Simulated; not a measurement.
# The interstitial O_i (void) in GaN (P6_3mc) at charge 0

Aim: the structure, spin and electronic states of O_i (void) in GaN (P6_3mc) with charge 0. The model is a cell of 72 host atoms with 1 O put in.

Calculated with an electronic-structure code; plane-wave PAW DFT, r2SCAN; relaxation and single points of a defect supercell.

## (1) Set-up

The cell holds 73 atoms: 36 Ga, 36 N and 1 O. Cell: a = 9.550 Å, b = 9.550 Å, c = 10.368 Å, α = 90.0°, β = 90.0°, γ = 120.0°. It derives from GaN (space group P6_3mc). Nearest the centre at fractional (0.667, 0.667, 0.094): O73 at 0.00 Å, N68 at 2.08 Å, Ga70 at 2.08 Å, N60 at 2.08 Å, Ga62 at 2.08 Å, N36 at 2.08 Å, Ga38 at 2.08 Å, N71 at 2.45 Å.

Coordinates:

```xyz
73
Lattice="9.5498 0.0000 0.0000 -4.7749 8.2704 0.0000 0.0000 0.0000 10.3677" Properties=species:S:1:pos:R:3 pbc="T T T"
Ga    1.5916    0.9189    2.5873
Ga    0.0000    1.8379    5.1792
N     1.5916    0.9189    4.5405
N     0.0000    1.8379    1.9486
Ga    1.5916    0.9189    7.7711
Ga    0.0000    1.8379   10.3630
N     1.5916    0.9189    9.7243
N     0.0000    1.8379    7.1324
Ga    0.0000    3.6757    2.5873
Ga   -1.5916    4.5947    5.1792
N     0.0000    3.6757    4.5405
N    -1.5916    4.5947    1.9486
Ga    0.0000    3.6757    7.7711
Ga   -1.5916    4.5947   10.3630
N     0.0000    3.6757    9.7243
N    -1.5916    4.5947    7.1324
Ga   -1.5916    6.4325    2.5873
Ga   -3.1833    7.3515    5.1792
N    -1.5916    6.4325    4.5405
N    -3.1833    7.3515    1.9486
Ga   -1.5916    6.4325    7.7711
Ga   -3.1833    7.3515   10.3630
N    -1.5916    6.4325    9.7243
N    -3.1833    7.3515    7.1324
Ga    4.7749    0.9189    2.5873
Ga    3.1833    1.8379    5.1792
N     4.7749    0.9189    4.5405
N     3.1833    1.8379    1.9486
Ga    4.7749    0.9189    7.7711
Ga    3.1833    1.8379   10.3630
N     4.7749    0.9189    9.7243
N     3.1833    1.8379    7.1324
Ga    3.1833    3.6757    2.5873
Ga    1.5916    4.5947    5.1792
N     3.1833    3.6757    4.5405
N     1.5916    4.5947    1.9486
Ga    3.1833    3.6757    7.7711
Ga    1.5916    4.5947   10.3630
N     3.1833    3.6757    9.7243
N     1.5916    4.5947    7.1324
Ga    1.5916    6.4325    2.5873
Ga    0.0000    7.3515    5.1792
N     1.5916    6.4325    4.5405
N     0.0000    7.3515    1.9486
Ga    1.5916    6.4325    7.7711
Ga    0.0000    7.3515   10.3630
N     1.5916    6.4325    9.7243
N     0.0000    7.3515    7.1324
Ga    7.9582    0.9189    2.5873
Ga    6.3665    1.8379    5.1792
N     7.9582    0.9189    4.5405
N     6.3665    1.8379    1.9486
Ga    7.9582    0.9189    7.7711
Ga    6.3665    1.8379   10.3630
N     7.9582    0.9189    9.7243
N     6.3665    1.8379    7.1324
Ga    6.3665    3.6757    2.5873
Ga    4.7749    4.5947    5.1792
N     6.3665    3.6757    4.5405
N     4.7749    4.5947    1.9486
Ga    6.3665    3.6757    7.7711
Ga    4.7749    4.5947   10.3630
N     6.3665    3.6757    9.7243
N     4.7749    4.5947    7.1324
Ga    4.7749    6.4325    2.5873
Ga    3.1833    7.3515    5.1792
N     4.7749    6.4325    4.5405
N     3.1833    7.3515    1.9486
Ga    4.7749    6.4325    7.7711
Ga    3.1833    7.3515   10.3630
N     4.7749    6.4325    9.7243
N     3.1833    7.3515    7.1324
O     3.1833    5.5136    0.9720
```

Screening for the image-charge correction: ε∞ = (5.83, 5.83, 6.02), ε0 = (10.10, 10.10, 11.19), computed on the host (DFPT, PBEsol, on the r2SCAN cell), and a cell off the functional's own equilibrium shifts the ionic part.

The cell's shortest repeat is 9.5 Å.

## (2) Relaxing the atoms, r2SCAN

Each atom starts 0.05 Å or so off its site in a random direction: a symmetric start keeps its symmetry, and would miss off-centre moves and Jahn–Teller distortions. Forces are taken at one point at (¼, ¼, ¼).

q0.relax/input.yaml reads:

```yaml
crystal:
  lattice:
    - [9.54981763, 0.0, 0.0]
    - [-4.77490882, 8.27038467, 0.0]
    - [0.0, 0.0, 10.36766323]
  atoms:
    - { symbol: Ga, position: [0.22222222, 0.11111111, 0.24955312] }
    - { symbol: Ga, position: [0.11111111, 0.22222222, 0.49955312] }
    - { symbol: "N", position: [0.22222222, 0.11111111, 0.43794688] }
    - { symbol: "N", position: [0.11111111, 0.22222222, 0.18794688] }
    - { symbol: Ga, position: [0.22222222, 0.11111111, 0.74955312] }
    - { symbol: Ga, position: [0.11111111, 0.22222222, 0.99955312] }
    - { symbol: "N", position: [0.22222222, 0.11111111, 0.93794688] }
    - { symbol: "N", position: [0.11111111, 0.22222222, 0.68794688] }
    - { symbol: Ga, position: [0.22222222, 0.44444444, 0.24955312] }
    - { symbol: Ga, position: [0.11111111, 0.55555556, 0.49955312] }
    - { symbol: "N", position: [0.22222222, 0.44444444, 0.43794688] }
    - { symbol: "N", position: [0.11111111, 0.55555556, 0.18794688] }
    - { symbol: Ga, position: [0.22222222, 0.44444444, 0.74955312] }
    - { symbol: Ga, position: [0.11111111, 0.55555556, 0.99955312] }
    - { symbol: "N", position: [0.22222222, 0.44444444, 0.93794688] }
    - { symbol: "N", position: [0.11111111, 0.55555556, 0.68794688] }
    - { symbol: Ga, position: [0.22222222, 0.77777778, 0.24955312] }
    - { symbol: Ga, position: [0.11111111, 0.88888889, 0.49955312] }
    - { symbol: "N", position: [0.22222222, 0.77777778, 0.43794688] }
    - { symbol: "N", position: [0.11111111, 0.88888889, 0.18794688] }
    - { symbol: Ga, position: [0.22222222, 0.77777778, 0.74955312] }
    - { symbol: Ga, position: [0.11111111, 0.88888889, 0.99955312] }
    - { symbol: "N", position: [0.22222222, 0.77777778, 0.93794688] }
    - { symbol: "N", position: [0.11111111, 0.88888889, 0.68794688] }
    - { symbol: Ga, position: [0.55555556, 0.11111111, 0.24955312] }
    - { symbol: Ga, position: [0.44444444, 0.22222222, 0.49955312] }
    - { symbol: "N", position: [0.55555556, 0.11111111, 0.43794688] }
    - { symbol: "N", position: [0.44444444, 0.22222222, 0.18794688] }
    - { symbol: Ga, position: [0.55555556, 0.11111111, 0.74955312] }
    - { symbol: Ga, position: [0.44444444, 0.22222222, 0.99955312] }
    - { symbol: "N", position: [0.55555556, 0.11111111, 0.93794688] }
    - { symbol: "N", position: [0.44444444, 0.22222222, 0.68794688] }
    - { symbol: Ga, position: [0.55555556, 0.44444444, 0.24955312] }
    - { symbol: Ga, position: [0.44444444, 0.55555556, 0.49955312] }
    - { symbol: "N", position: [0.55555556, 0.44444444, 0.43794688] }
    - { symbol: "N", position: [0.44444444, 0.55555556, 0.18794688] }
    - { symbol: Ga, position: [0.55555556, 0.44444444, 0.74955312] }
    - { symbol: Ga, position: [0.44444444, 0.55555556, 0.99955312] }
    - { symbol: "N", position: [0.55555556, 0.44444444, 0.93794688] }
    - { symbol: "N", position: [0.44444444, 0.55555556, 0.68794688] }
    - { symbol: Ga, position: [0.55555556, 0.77777778, 0.24955312] }
    - { symbol: Ga, position: [0.44444444, 0.88888889, 0.49955312] }
    - { symbol: "N", position: [0.55555556, 0.77777778, 0.43794688] }
    - { symbol: "N", position: [0.44444444, 0.88888889, 0.18794688] }
    - { symbol: Ga, position: [0.55555556, 0.77777778, 0.74955312] }
    - { symbol: Ga, position: [0.44444444, 0.88888889, 0.99955312] }
    - { symbol: "N", position: [0.55555556, 0.77777778, 0.93794688] }
    - { symbol: "N", position: [0.44444444, 0.88888889, 0.68794688] }
    - { symbol: Ga, position: [0.88888889, 0.11111111, 0.24955312] }
    - { symbol: Ga, position: [0.77777778, 0.22222222, 0.49955312] }
    - { symbol: "N", position: [0.88888889, 0.11111111, 0.43794688] }
    - { symbol: "N", position: [0.77777778, 0.22222222, 0.18794688] }
    - { symbol: Ga, position: [0.88888889, 0.11111111, 0.74955312] }
    - { symbol: Ga, position: [0.77777778, 0.22222222, 0.99955312] }
    - { symbol: "N", position: [0.88888889, 0.11111111, 0.93794688] }
    - { symbol: "N", position: [0.77777778, 0.22222222, 0.68794688] }
    - { symbol: Ga, position: [0.88888889, 0.44444444, 0.24955312] }
    - { symbol: Ga, position: [0.77777778, 0.55555556, 0.49955312] }
    - { symbol: "N", position: [0.88888889, 0.44444444, 0.43794688] }
    - { symbol: "N", position: [0.77777778, 0.55555556, 0.18794688] }
    - { symbol: Ga, position: [0.88888889, 0.44444444, 0.74955312] }
    - { symbol: Ga, position: [0.77777778, 0.55555556, 0.99955312] }
    - { symbol: "N", position: [0.88888889, 0.44444444, 0.93794688] }
    - { symbol: "N", position: [0.77777778, 0.55555556, 0.68794688] }
    - { symbol: Ga, position: [0.88888889, 0.77777778, 0.24955312] }
    - { symbol: Ga, position: [0.77777778, 0.88888889, 0.49955312] }
    - { symbol: "N", position: [0.88888889, 0.77777778, 0.43794688] }
    - { symbol: "N", position: [0.77777778, 0.88888889, 0.18794688] }
    - { symbol: Ga, position: [0.88888889, 0.77777778, 0.74955312] }
    - { symbol: Ga, position: [0.77777778, 0.88888889, 0.99955312] }
    - { symbol: "N", position: [0.88888889, 0.77777778, 0.93794688] }
    - { symbol: "N", position: [0.77777778, 0.88888889, 0.68794688] }
    - { symbol: O, position: [0.666667, 0.666667, 0.09375] }
  host:
    repeats: [3, 3, 2]
    atoms:
      - { symbol: Ga, position: [0.66666667, 0.33333333, 0.49910624] }
      - { symbol: Ga, position: [0.33333333, 0.66666667, 0.99910624] }
      - { symbol: "N", position: [0.66666667, 0.33333333, 0.87589376] }
      - { symbol: "N", position: [0.33333333, 0.66666667, 0.37589376] }
basis:
  ecutwfc: 500
  xc_grid: 2
hamiltonian:
  xc: r2scan
  pseudopotentials: { kind: paw, paw: { folder: soft_1 } }
kpoints:
  mp_grid: { grid: [1, 1, 1], shift: [0.25, 0.25, 0.25] }
scf:
  occupations: { method: fixed }
  max_iter: 100
output:
  forces: true
  charged_corrections:
    epsilon: [5.83, 5.83, 6.02]
    static_epsilon: [10.1, 10.1, 11.19]
    defect_position: [0.666667, 0.666667, 0.09375]
relax:
  f_tol: 0.02
  max_steps: 80
  random_displacement: { amplitude: 0.05, seed: 8392 }
checkpoint:
  write: "../q0.relax.run"
  compress: false
  write_wavefunctions: true
  write_every: 100000
```

Command:

```bash
$ dft run input.yaml --threads 4 --pin off --max-ram 15073MiB --backend cpu --events-out ev --progress --plain --runs-dir out
```

Numbers of over 12 decimals in the logs are rounded to 6 here.

The log of the run:

```text
[... repeated set-up lines and file paths are left out, and long positions are rounded to six places ...]
Engine: dft, aarch64-unknown-linux-gnu
Pseudopotentials: kind: paw
Pseudopotential: Ga, paw, valence charge 13, recommended cutoff 500 eV (meta_gga), soft_1/Ga.paw
Pseudopotential: N, paw, valence charge 5, recommended cutoff 500 eV (meta_gga), soft_1/N.paw
Pseudopotential: O, paw, valence charge 6, recommended cutoff 500 eV (meta_gga), soft_1/O.paw
Functional definition: r2SCAN
  parameter k0 = 0.174
  parameter k1 = 0.065
  parameter a1 = 4.9479
  exchange = r2scan_x(k0 = k0, k1 = k1, a1 = a1)
  correlation = r2scan_c
Crystal: 73 atoms, lattice volume = 818.845 Å³
Basis set: ecut = 500 eV, 20899 PW (Γ), exchange–correlation on 144×144×160 points (8 copies of the dense FFT grid, shifted against one another)
Bands: 400, of which v1, the nominal top of the filled ones, is band 327 counted from 1 (326 counted from 0)
Symmetry: 1 space group operations
k-points: 1
Non-local potential: Ga, projectors of the file, l = 0: 2, l = 1: 2, l = 2: 3, l = 3: 1
Non-local potential: N, projectors of the file, l = 0: 2, l = 1: 2, l = 2: 1
Non-local potential: O, projectors of the file, l = 0: 2, l = 1: 2, l = 2: 1
PAW form: soft (Blöchl's): semilocal exchange-correlation on the pseudo side does not see the compensation charge
PAW frozen core: Ga, regenerated for the run's functional (the file was generated under x = pbe(κ = 0.804, μ = 0.219515), c = pbe(β = 0.066725))
PAW frozen core: N, regenerated for the run's functional (the file was generated under x = pbe(κ = 0.804, μ = 0.219515), c = pbe(β = 0.066725))
PAW frozen core: O, regenerated for the run's functional (the file was generated under x = pbe(κ = 0.804, μ = 0.219515), c = pbe(β = 0.066725))
PAW one-centre angular grid: Ga, 590 points (default); XC on 160 Gauss nodes
PAW one-centre angular grid: N, 302 points (default); XC on 160 Gauss nodes
PAW one-centre angular grid: O, 302 points (default); XC on 160 Gauss nodes
Initial density: superposition of atomic densities (chi_scale 0.1, normalization cell, long waves kept (reshape's long-wave potential 0.47 eV rms))
Initial wavefunctions: pseudopotential atomic-orbital guess
Functional: x = r2scan, c = r2scan; τ floored in thin density (d = 2e-4 eV/Å³)
SCF iter   1: F=—  HF=-150930.851213 eV  |F-HF|=—  |Δ(HF+E_count)|=         —  Δρ=1.23e-1  dr2=1.12e2  dr2_τ=1.08e1  ethr=3.10e-3  ⟨swp⟩=4.0  Hψ=1060  notcnv=0  defer=68
preconditioner: auto → Resta (q_TF=auto, 2.628 Å⁻¹)  ε∞=4.5  [insulator: Δε(μ)=0.126 eV  Ē_g=17.824 eV  n_scr=236 (ndim 8)  ℏωp=33.2 eV  f_vac=0.000  ε∞_Penn≈4.5]
SCF iter   2: F=—  HF=-150909.790532 eV  |F-HF|=—  |Δ(HF+E_count)|=    2.11e1  Δρ=5.96e-2  dr2=1.75e1  dr2_τ=2.55e0  ethr=3.10e-3  ⟨swp⟩=4.0  Hψ=772  notcnv=0  defer=71
SCF iter   3: F=—  HF=-150910.719528 eV  |F-HF|=—  |Δ(HF+E_count)|=   9.29e-1  Δρ=3.53e-2  dr2=7.76e0  dr2_τ=6.10e-1  ethr=2.68e-3  ⟨swp⟩=3.0  Hψ=768  notcnv=0  defer=71
SCF iter   4: F=—  HF=-150910.484828 eV  |F-HF|=—  |Δ(HF+E_count)|=   2.35e-1  Δρ=2.38e-2  dr2=3.69e0  dr2_τ=3.41e-1  ethr=1.19e-3  ⟨swp⟩=3.0  Hψ=771  notcnv=0  defer=69
SCF iter   5: F=—  HF=-150910.232374 eV  |F-HF|=—  |Δ(HF+E_count)|=   2.52e-1  Δρ=1.38e-2  dr2=1.68e0  dr2_τ=1.35e-1  ethr=5.64e-4  ⟨swp⟩=3.0  Hψ=766  notcnv=0  defer=71
SCF iter   6: F=—  HF=-150910.136682 eV  |F-HF|=—  |Δ(HF+E_count)|=   9.57e-2  Δρ=8.97e-3  dr2=3.02e-1  dr2_τ=2.25e-2  ethr=2.57e-4  ⟨swp⟩=2.0  Hψ=364  notcnv=0  defer=71
SCF iter   7: F=—  HF=-150910.170095 eV  |F-HF|=—  |Δ(HF+E_count)|=   3.34e-2  Δρ=1.50e-2  dr2=8.12e-1  dr2_τ=4.05e-2  ethr=4.62e-5  ⟨swp⟩=3.0  Hψ=664  notcnv=0  defer=71  recentre
SCF iter   8: F=—  HF=-150910.183117 eV  |F-HF|=—  |Δ(HF+E_count)|=   1.30e-2  Δρ=1.19e-2  dr2=6.76e-1  dr2_τ=3.49e-2  ethr=4.62e-5  ⟨swp⟩=3.0  Hψ=766  notcnv=0  defer=71
SCF iter   9: F=—  HF=-150910.164710 eV  |F-HF|=—  |Δ(HF+E_count)|=   1.84e-2  Δρ=9.15e-3  dr2=4.63e-1  dr2_τ=1.09e-2  ethr=4.62e-5  ⟨swp⟩=2.0  Hψ=335  notcnv=0  defer=66
SCF iter  10: F=—  HF=-150910.146772 eV  |F-HF|=—  |Δ(HF+E_count)|=   1.79e-2  Δρ=3.41e-3  dr2=7.15e-2  dr2_τ=1.62e-3  ethr=4.62e-5  ⟨swp⟩=2.0  Hψ=335  notcnv=0  defer=66
SCF iter  11: F=—  HF=-150910.145357 eV  |F-HF|=—  |Δ(HF+E_count)|=   1.41e-3  Δρ=4.32e-3  dr2=8.16e-2  dr2_τ=3.82e-3  ethr=1.09e-5  ⟨swp⟩=2.0  Hψ=337  notcnv=0  defer=71
SCF iter  12: F=—  HF=-150910.144216 eV  |F-HF|=—  |Δ(HF+E_count)|=   1.14e-3  Δρ=1.68e-3  dr2=1.77e-2  dr2_τ=1.33e-3  ethr=1.09e-5  ⟨swp⟩=2.0  Hψ=335  notcnv=0  defer=67
SCF iter  13: F=—  HF=-150910.144006 eV  |F-HF|=—  |Δ(HF+E_count)|=   2.10e-4  Δρ=1.56e-3  dr2=1.06e-2  dr2_τ=6.48e-4  ethr=2.71e-6  ⟨swp⟩=2.0  Hψ=335  notcnv=0  defer=66
SCF iter  14: F=—  HF=-150910.143985 eV  |F-HF|=—  |Δ(HF+E_count)|=   2.08e-5  Δρ=1.91e-3  dr2=1.80e-2  dr2_τ=4.66e-4  ethr=1.62e-6  ⟨swp⟩=1.0  Hψ=334  notcnv=0  defer=66
SCF iter  15: F=—  HF=-150910.143658 eV  |F-HF|=—  |Δ(HF+E_count)|=   3.27e-4  Δρ=1.02e-3  dr2=3.73e-3  dr2_τ=3.24e-4  ethr=1.62e-6  ⟨swp⟩=1.0  Hψ=334  notcnv=0  defer=66
SCF iter  16: F=—  HF=-150910.144139 eV  |F-HF|=—  |Δ(HF+E_count)|=   4.81e-4  Δρ=1.23e-3  dr2=7.03e-3  dr2_τ=4.38e-4  ethr=5.71e-7  ⟨swp⟩=1.0  Hψ=400  notcnv=0  defer=66
[...]
relax step   7: F+E_penalty+E_count = -150914.92338390 eV  Δ(F+E_penalty+E_count) = -6.921e-1 eV  max|allowed force component| = 1.529e0 eV/Å  Δτ_max = 0.1952 Å  (6 SCF iters, dr2 threshold 1.00e-4 eV, accepted)
relax step   8: F+E_penalty+E_count = -150915.32331916 eV  Δ(F+E_penalty+E_count) = -3.999e-1 eV  max|allowed force component| = 1.047e0 eV/Å  Δτ_max = 0.2000 Å  (6 SCF iters, dr2 threshold 1.00e-4 eV, accepted)
relax step   9: F+E_penalty+E_count = -150915.53457402 eV  Δ(F+E_penalty+E_count) = -2.113e-1 eV  max|allowed force component| = 3.902e-1 eV/Å  Δτ_max = 0.2000 Å  (6 SCF iters, dr2 threshold 1.00e-4 eV, accepted)
relax step  10: F+E_penalty+E_count = -150915.65460363 eV  Δ(F+E_penalty+E_count) = -1.200e-1 eV  max|allowed force component| = 3.465e-1 eV/Å  Δτ_max = 0.2000 Å  (6 SCF iters, dr2 threshold 2.11e-5 eV, accepted)
relax step  11: F+E_penalty+E_count = -150915.71930845 eV  Δ(F+E_penalty+E_count) = -6.470e-2 eV  max|allowed force component| = 5.308e-1 eV/Å  Δτ_max = 0.1917 Å  (6 SCF iters, dr2 threshold 1.67e-5 eV, accepted)
relax step  12: F+E_penalty+E_count = -150915.73930800 eV  Δ(F+E_penalty+E_count) = -2.000e-2 eV  max|allowed force component| = 6.624e-1 eV/Å  Δτ_max = 0.1292 Å  (5 SCF iters, dr2 threshold 1.00e-4 eV, accepted)
relax step  13: F+E_penalty+E_count = -150915.75589461 eV  Δ(F+E_penalty+E_count) = -1.659e-2 eV  max|allowed force component| = 4.833e-2 eV/Å  Δτ_max = 0.0681 Å  (5 SCF iters, dr2 threshold 1.00e-4 eV, accepted)
relax step  14: F+E_penalty+E_count = -150915.75589672 eV  Δ(F+E_penalty+E_count) = -2.108e-6 eV  max|allowed force component| = 4.742e-2 eV/Å  Δτ_max = 0.0000 Å  (4 SCF iters, accepted)
[...]
relax step  15: F+E_penalty+E_count = -150915.75673297 eV  Δ(F+E_penalty+E_count) = -8.363e-4 eV  max|allowed force component| = 5.322e-3 eV/Å  Δτ_max = 0.0039 Å  (6 SCF iters, accepted)
NSCF: frozen V_eff on 1 k-points
the band table was solved once a step of the walk had ended and its energy, with any forces and stress, was formed, with the checks that follow a solve (1553 applications of the Hamiltonian). They found nothing against the state; [...]
iter 1 solved again at ethr=9.78e-12 eV; its pass at ethr=3.10e-3 eV (dr2=6.40e-8 eV) is discarded
SCF iter   1: F=—  HF=-150915.756733 eV  |F-HF|=—  |Δ(HF+E_count)|=         —  Δρ=2.98e-6  dr2=6.41e-8  dr2_τ=4.48e-9  ethr=9.78e-12  ⟨swp⟩=1.0  Hψ=1109  notcnv=0
SCF iter   2: F=-150915.756733 eV  HF=-150915.756733 eV  |F-HF|=5.24e-10  |Δ(HF+E_count)|=   2.11e-8  Δρ=1.26e-6  dr2=1.40e-8  dr2_τ=1.01e-9  ethr=9.78e-12  ⟨swp⟩=4.0  Hψ=1239  notcnv=0
SCF 16 converged in 2 iterations: F = -150915.756733 eV  dr2 = 1.40e-8
NSCF: frozen V_eff on 1 k-points
the band table was solved once a step of the walk had ended and its energy, with any forces and stress, was formed, with the checks that follow a solve (1128 applications of the Hamiltonian). They found nothing against the state; [...]
SCF converged after 2 iterations
Free energy (F): -150915.756733 eV
Harris-Foulkes:  -150915.756733 eV  (|F-HF|=5.24e-10)
Internal energy: -150915.756733 eV  (E = F + TS)
E sigma→0 (E₀):  -150915.756733 eV
Fermi energy:    9.725713 eV
--- Per-component energies (eV) ---
  E_band       = -489.298754
  E_kinetic    = 8842.396905
  E_local      = -51168.740137  (includes V_loc(G=0)·N_el)
  E_nonlocal   = -1853.570434
  E_hartree    = 32443.271689
  E_xc         = -4246.880190
  E_vxc        = -5150.155695  (∫ρ·V_xc dr)
  E_paw        = -77259.927905  (= ΣΔE_a)
  E_vpaw       = -16327.264694  (= ΣTr[D̂ρ^β])
  E_aug_tail   = 0.001236  (compensation charges beyond the density's cutoff)
  E_vtau       = 281.491261  (kinetic-family band-sum trace: ∫τ·v_τ [+ j·A + Jᵃ·Aᵃ] dr)
  E_ewald      = -57647.701271
  E_core_change = -24.606626  (= ΣΔE_core)
  E_smearing   = -0.000000  (= −TS)
  E_closure    = 0.000000  (closes the sum)
  Σ components = -150915.756733   (vs F -150915.756733, Δ=0.00e0)
--- Forces (eV/Å), atoms counted from 1 ---
  atom   1  Ga     0.00344075     0.00104467    -0.00023712
  atom   2  Ga     0.00043854     0.00257733    -0.00364933
  [... 33 atoms left out ...]
  atom  36  N     -0.00087261     0.00190119    -0.00063485
  [... 1 atom left out ...]
  atom  38  Ga    -0.00015692    -0.00156797     0.00084036
  [... 2 atoms left out ...]
  atom  41  Ga    -0.00381512     0.00200719     0.00219928
  [... 18 atoms left out ...]
  atom  60  N      0.00041690    -0.00342551    -0.00329322
  [... 1 atom left out ...]
  atom  62  Ga     0.00163388    -0.00226904     0.00205790
  [... 2 atoms left out ...]
  atom  65  Ga    -0.00382685     0.00314551     0.00147833
  [... 2 atoms left out ...]
  atom  68  N      0.00130782    -0.00198446    -0.00023803
  [... 1 atom left out ...]
  atom  70  Ga     0.00148219    -0.00254670     0.00157862
  atom  71  N     -0.00268903     0.00177074     0.00350614
  [... 1 atom left out ...]
  atom  73  O     -0.00071445     0.00207960    -0.00529413
  max |Σ_I F_I| component: 4.72e-3 eV/Å
--- Band table (eV) ---
  k-point 0: bands = ["-12.2565", "-7.0634", "-6.8703", "-6.8481", [... 392 left out ...] "18.7486", "18.8252", "18.8873", "19.0444"]
--- Relaxed structure (15 steps of the walk, 15 accepted, 0 SCFs on fresh bases) ---
  F+E_penalty+E_count = -150915.75673297 eV   max|allowed force component| = 5.322e-3 eV/Å
  atoms:
    - { symbol: Ga, position: [0.219472, 0.107390, 0.248682] }
    - { symbol: Ga, position: [0.111401, 0.221147, 0.500542] }
    [... 33 atoms left out ...]
    - { symbol: N, position: [0.443531, 0.554531, 0.187898] }
    [... 1 atom left out ...]
    - { symbol: Ga, position: [0.443704, 0.554847, 0.999113] }
    [... 2 atoms left out ...]
    - { symbol: Ga, position: [0.541395, 0.771057, 0.258281] }
    [... 18 atoms left out ...]
    - { symbol: N, position: [0.776615, 0.550563, 0.188295] }
    [... 1 atom left out ...]
    - { symbol: Ga, position: [0.777448, 0.556170, 0.998556] }
    [... 2 atoms left out ...]
    - { symbol: Ga, position: [0.893710, 0.768148, 0.256890] }
    [... 2 atoms left out ...]
    - { symbol: N, position: [0.768395, 0.893598, 0.238712] }
    [... 1 atom left out ...]
    - { symbol: Ga, position: [0.777160, 0.884646, 0.954340] }
    - { symbol: N, position: [0.892405, 0.769347, 0.920608] }
    [... 1 atom left out ...]
    - { symbol: O, position: [0.814045, 0.848520, 0.118607] }
```

The job ended after 8.7 min (4 threads of Arm Neoverse V1, shared host; peak memory 2.8 GiB).

[end of part 1 of 2]

[Logs are printed without paths, hosts, clocks, repeated set-up lines and the standing remarks that a program may print on its own settings, such as how far it seeks lower states.]

[Hosts, paths, dates, database ids (printed as entryN), source tags and the programs' standing remarks are cut or masked in the printed files.]

[A defect's name tells the site on which it was built; relaxed atoms can leave that site.]

[For some hosts the program warned that the k-mesh of the response run may be too coarse for force constants and the static dielectric constant; such warnings are not shown here.]
